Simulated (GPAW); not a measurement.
## BaF2 (Frankdicksonite): convergence and level of theory in optics

How far do the settings move the optical read-outs of BaF2 (Frankdicksonite)?

Calculated with GPAW 26.7.0; DFT, PBE, plane-wave PAW (GPAW data sets), scalar-relativistic, RPA, optical limit.

## Step 1: The starting structure

Symmetry: Fm-3m, No. 225, cubic system. Conventional cell: a = 6.200 Å, b = 6.200 Å, c = 6.200 Å, α = 90.00°, β = 90.00°, γ = 90.00°. Nearest to Ba lie 8 F at 2.68 Å. F has 4 Ba at 2.68 Å nearest. Farther neighbours and most contacts between anions are not listed.

Coordinates:

```cif
data_structure
_symmetry_space_group_name_H-M 'P 1'
_symmetry_Int_Tables_number 1
_cell_length_a 4.3841
_cell_length_b 4.3841
_cell_length_c 4.3841
_cell_angle_alpha 60.000
_cell_angle_beta 60.000
_cell_angle_gamma 60.000
_cell_volume 59.58
loop_
_atom_site_label
_atom_site_type_symbol
_atom_site_fract_x
_atom_site_fract_y
_atom_site_fract_z
_atom_site_occupancy
Ba1 Ba 0.00000 0.00000 0.00000 1
F2 F 0.75000 0.75000 0.75000 1
F3 F 0.25000 0.25000 0.25000 1
```

## Step 2: Bands for the response

The response needs many more empty bands than the density does.

This step: DFT, PBE, plane-wave PAW (GPAW data sets), scalar-relativistic, bands at fixed density (GPAW 26.7.0).

Contents of nscf.py:

```python
from ase.dft.bandgap import bandgap
from gpaw import GPAW, FermiDirac

calc = GPAW('gs.gpw').fixed_density(kpts={'size': (9, 9, 9), 'gamma': True}, nbands=52, convergence={'bands': 46},
                                    occupations=FermiDirac(0.001), txt='nscf.txt')
print('gap (eV)', bandgap(calc, output=None)[0])
print('direct gap (eV)', bandgap(calc, direct=True, output=None)[0])
print('top band over the Fermi level (eV)', min(calc.get_eigenvalues(kpt=k)[45] for k in range(len(calc.get_ibz_k_points()))) - calc.get_fermi_level())
calc.write('full.gpw', mode='all')
```

Run with:

```console
$ OMP_NUM_THREADS=1 python nscf.py
```

Numbers of over 12 decimals in the logs are rounded to 6 here.

The log of the run:

```text
Diagonalizing LCAO Hamiltonian
Converting LCAO to pw mode
convergence criteria:
- Maximum integral of absolute [eigenst]ate change: 4e-08 eV^2 / valence electron
maximum number of iterations: 150

SCF iterations
|iter     |      energy | eigst |  dens |
|iter:   1||             | +3.71 |       |
|iter:   2||             | +2.44 |       |
|iter:   3||             | +1.50 |       |
[...]
|iter:  16||             | -7.21 |       |
|iter:  17||             | -7.36 |       |
|iter:  18||             | -7.57c|       |
SCF steps: 18
  __  _  _
 | _ |_)|_||  |
 |__||  | ||/\| - 26.7.0

Versions:
  Python: 3.12.14
  ASE:    3.29.0
  Numpy:  2.5.5
  Scipy:  1.18.1
  Libxc:  7.0.0

Input parameters:
  mode=PW(ecut=550.0),
  convergence={'bands': 46},
  gpts=array([24, 24, 24]),
  kpts=MonkhorstPack(size=(9, 9, 9), gamma=True),
  maxiter=150,
  nbands=52,
  occupations=Occupations(name='fermi-dirac', width=0.001, fixmagmom=False),
  parallel={},
  xc=XC(name='PBE')

--- standard output ---
gap (eV) 6.778602
direct gap (eV) 6.865469
top band over the Fermi level (eV) 35.079457
```

Run time: 90 s. Hardware: 1 thread of Arm Neoverse V1, shared host; peak memory 0.22 GiB.

Read-outs, printed or worked out from the files:

* gap on the k-mesh: 6.779 eV
* direct gap on the mesh: 6.865 eV

## Step 3: Dielectric function, RPA

Local fields let the induced charge screen the field inside the cell, which as a rule lowers ε, most along directions where the density is uneven.

This step: DFT, PBE, plane-wave PAW (GPAW data sets), scalar-relativistic, RPA, optical limit (GPAW 26.7.0).

Contents of df.py:

```python
from gpaw.response.df import DielectricFunction

df = DielectricFunction('full.gpw', frequencies={'type': 'nonlinear', 'domega0': 0.03, 'omega2': 8},
                        ecut=70,
                        eta=0.12,
                        nbands=46,
                        txt='df.txt')
for direction in ['x']:
    df.get_dielectric_function(xc='RPA', direction=direction, filename=f'df_{direction}.csv')
```

Run with:

```console
$ OMP_NUM_THREADS=1 python df.py
```

The log of the run:

```text
Using integrator: PointIntegrator
NonLinearFrequencyDescriptor(from 0.000 to 62.602 eV, 493 points)
Nonperiodic BCs:  [False False False]
Using integrator: PointIntegrator
NonLinearFrequencyDescriptor(from 0.000 to 62.602 eV, 493 points)
Nonperiodic BCs:  [False False False]

Calculating chi0 body with:
    Ground state adapter containing:
    Number of spins: 1
    Number of kpoints: 729
    Number of irreducible kpoints: 35
    Number of completely occupied states: 12
    Number of partially occupied states: 12

    Linear response parametrization:
    q_c: [0.0, 0.0, 0.0]
[...]
Calculating chi0 optical extensions with:
    Ground state adapter containing:
    Number of spins: 1
    Number of kpoints: 729
    Number of irreducible kpoints: 35
    Number of completely occupied states: 12
    Number of partially occupied states: 12

    Linear response parametrization:
    Number of frequency points: 493
    Planewave cutoff: 70.0
    Number of bands: 46
    Number of planewaves: 65
    Broadening (eta): 0.12
Integrating chi0 head and wings.

Symmetries of q_c:
    Direct symmetries (Uq -> q): 48
    Indirect symmetries (TUq -> q): 0
In total 48 allowed symmetries.

35 groups of equivalent kpoints. 95.198903% reduction.

Integral kind: spectral function wings
```

Run time: 13 s. Hardware: 1 thread; peak memory 0.32 GiB.

Numbers from this step:

| Item | Value |
| --- | --- |
| electronic dielectric constant ε∞, mean over x, y and z (by symmetry where fewer were run) | 2.251 |
| main peak of Im epsilon, first axis | 9.796 eV |

The Im ε, E ∥ x has structure finer than the step of the table below, so its rows give means over 0.25 eV, whole bins alone (the curve runs from 0 to 14.0 eV). Peaks (eV: height): 9.820: 3.82, 11.866: 2.48.

Values under the direct gap are tails of Lorentzian lines. The Im ε, E ∥ x by photon energy; means over each step:

| photon energy (eV) | Im ε, E ∥ x |
| --- | --- |
| 0.25 | 5.0e-4 |
| 0.50 | 0.00100 |
| 0.75 | 0.00151 |
| 1.00 | 0.00203 |
| 1.25 | 0.00257 |
| 1.50 | 0.00313 |
| 1.75 | 0.00371 |
| 2.00 | 0.00432 |
| 2.25 | 0.00497 |
| 2.50 | 0.00566 |
| 2.75 | 0.00640 |
| 3.00 | 0.00721 |
| 3.25 | 0.00809 |
| 3.50 | 0.00906 |
| 3.75 | 0.0101 |
| 4.00 | 0.0114 |
| 4.25 | 0.0127 |
| 4.50 | 0.0143 |
| 4.75 | 0.0162 |
| 5.00 | 0.0183 |
| 5.25 | 0.0210 |
| 5.50 | 0.0243 |
| 5.75 | 0.0285 |
| 6.00 | 0.0341 |
| 6.25 | 0.0425 |
| 6.50 | 0.0574 |
| 6.75 | 0.0973 |
| 7.00 | 0.203 |
| 7.25 | 0.356 |
| 7.50 | 0.415 |
| 7.75 | 0.683 |
| 8.00 | 0.747 |
| 8.25 | 0.971 |
| 8.50 | 0.955 |
| 8.75 | 1.23 |
| 9.00 | 1.59 |
| 9.25 | 2.08 |
| 9.50 | 3.21 |
| 9.75 | 3.79 |
| 10.00 | 3.28 |
| 10.25 | 3.14 |
| 10.50 | 3.06 |
| 10.75 | 2.60 |
| 11.00 | 2.00 |
| 11.25 | 1.67 |
| 11.50 | 1.50 |
| 11.75 | 2.14 |
| 12.00 | 2.28 |
| 12.25 | 1.74 |
| 12.50 | 1.36 |
| 12.75 | 0.919 |
| 13.00 | 0.591 |
| 13.25 | 0.379 |
| 13.50 | 0.367 |
| 13.75 | 0.455 |

## Step 4: ALDA kernel with scissors of 2 eV

ALDA on top of RPA lets exchange and correlation respond too.

This step: DFT, PBE, plane-wave PAW (GPAW data sets), scalar-relativistic, linear-response TDDFT with the ALDA kernel, optical limit (GPAW 26.7.0).

Changes to df.py since step 3:

```diff
@@ -6,4 +6,5 @@
                         nbands=46,
+                        eshift=2,
                         txt='df.txt')
 for direction in ['x']:
-    df.get_dielectric_function(xc='RPA', direction=direction, filename=f'df_{direction}.csv')
+    df.get_dielectric_function(xc='ALDA', direction=direction, filename=f'df_{direction}.csv')
```

Run with:

```console
$ OMP_NUM_THREADS=1 python df.py
```

The log of the run:

```text
Using integrator: PointIntegrator
NonLinearFrequencyDescriptor(from 0.000 to 62.602 eV, 493 points)
Nonperiodic BCs:  [False False False]
Using integrator: PointIntegrator
NonLinearFrequencyDescriptor(from 0.000 to 62.602 eV, 493 points)
Nonperiodic BCs:  [False False False]

Calculating chi0 body with:
    Ground state adapter containing:
    Number of spins: 1
    Number of kpoints: 729
    Number of irreducible kpoints: 35
    Number of completely occupied states: 12
    Number of partially occupied states: 12

    Linear response parametrization:
    q_c: [0.0, 0.0, 0.0]
[...]
Calculating chi0 optical extensions with:
    Ground state adapter containing:
    Number of spins: 1
    Number of kpoints: 729
    Number of irreducible kpoints: 35
    Number of completely occupied states: 12
    Number of partially occupied states: 12

    Linear response parametrization:
    Number of frequency points: 493
    Planewave cutoff: 70.0
    Number of bands: 46
    Number of planewaves: 65
    Broadening (eta): 0.12
Integrating chi0 head and wings.

Symmetries of q_c:
    Direct symmetries (Uq -> q): 48
    Indirect symmetries (TUq -> q): 0
In total 48 allowed symmetries.

35 groups of equivalent kpoints. 95.198903% reduction.

Integral kind: spectral function wings
```

It took 16 s on 1 thread; peak memory 0.96 GiB.

Read-outs, printed or worked out from the files:

| Item | Value |
| --- | --- |
| electronic dielectric constant ε∞, mean over x, y and z (by symmetry where fewer were run) | 2.141 |
| main peak of Im epsilon, first axis | 11.64 eV |

The Im ε has structure finer than the step of the table below, so its rows give means over 0.5 eV, whole bins alone (the curve runs from 0 to 14.0 eV). Peaks (eV: height): base run 9.82: 3.82, 11.87: 2.48; ALDA kernel with scissors of 2 eV 11.63: 4.09, 13.86: 2.53.

The runs together. The Im ε by photon energy; means over each step:

| photon energy (eV) | base run | ALDA kernel with scissors of 2 eV |
| --- | --- | --- |
| 0.5 | 0.00100 | 6.4e-4 |
| 1.0 | 0.00204 | 0.00129 |
| 1.5 | 0.00313 | 0.00196 |
| 2.0 | 0.00432 | 0.00267 |
| 2.5 | 0.00567 | 0.00345 |
| 3.0 | 0.00722 | 0.00429 |
| 3.5 | 0.00908 | 0.00525 |
| 4.0 | 0.0114 | 0.00634 |
| 4.5 | 0.0144 | 0.00761 |
| 5.0 | 0.0184 | 0.00914 |
| 5.5 | 0.0244 | 0.0110 |
| 6.0 | 0.0345 | 0.0134 |
| 6.5 | 0.0602 | 0.0166 |
| 7.0 | 0.222 | 0.0209 |
| 7.5 | 0.452 | 0.0275 |
| 8.0 | 0.788 | 0.0388 |
| 8.5 | 1.01 | 0.0685 |
| 9.0 | 1.60 | 0.257 |
| 9.5 | 3.13 | 0.537 |
| 10.0 | 3.35 | 0.931 |
| 10.5 | 3.03 | 1.16 |
| 11.0 | 2.05 | 1.83 |
| 11.5 | 1.63 | 3.49 |
| 12.0 | 2.19 | 3.30 |
| 12.5 | 1.34 | 2.89 |
| 13.0 | 0.599 | 1.91 |
| 13.5 | 0.376 | 1.64 |

ε∞ goes from 2.25 to 2.14 and the main peak goes from 9.80 to 11.6 eV, at about the same cost with the bands' step included (this step alone took 16 s, against 13 s). Kernel and scissors change together here, so their effects are mixed.

## Step 5: What came out

```json
{
  "electronic dielectric constant ε∞, mean over x, y and z (by symmetry where fewer were run) (RPA)": "2.25",
  "main peak of Im epsilon, first axis": "9.80 eV"
}
```

ε∞ moves in “ALDA kernel with scissors of 2 eV” (-5 %). On the mesh the gap is 6.78 eV and the least direct gap 6.87 eV, so on this mesh the band edges lie at different points. In the base spectrum excitons and phonon-assisted transitions are missing; PBE gaps are as a rule too small, which pulls the onset down and ε∞ up. Spin-orbit coupling is left out although heavy atoms are present. The sum runs over mesh points, so small or evenly spaced maxima can still be ripples of the mesh. In this version of GPAW the matrix elements of the optical limit are incomplete, which can lower ε − 1 by up to a tenth where first-row anions or d states rule, and shift it by more in d metals.

[Machine, clock and banner lines and Python warnings are left out of the logs.]

[Logs are printed without paths, hosts, clocks, repeated set-up lines and the standing remarks that a program may print on its own settings, such as how far it seeks lower states.]

[Hosts, paths, dates, database ids (printed as entryN), source tags and the programs' standing remarks are cut or masked in the printed files.]
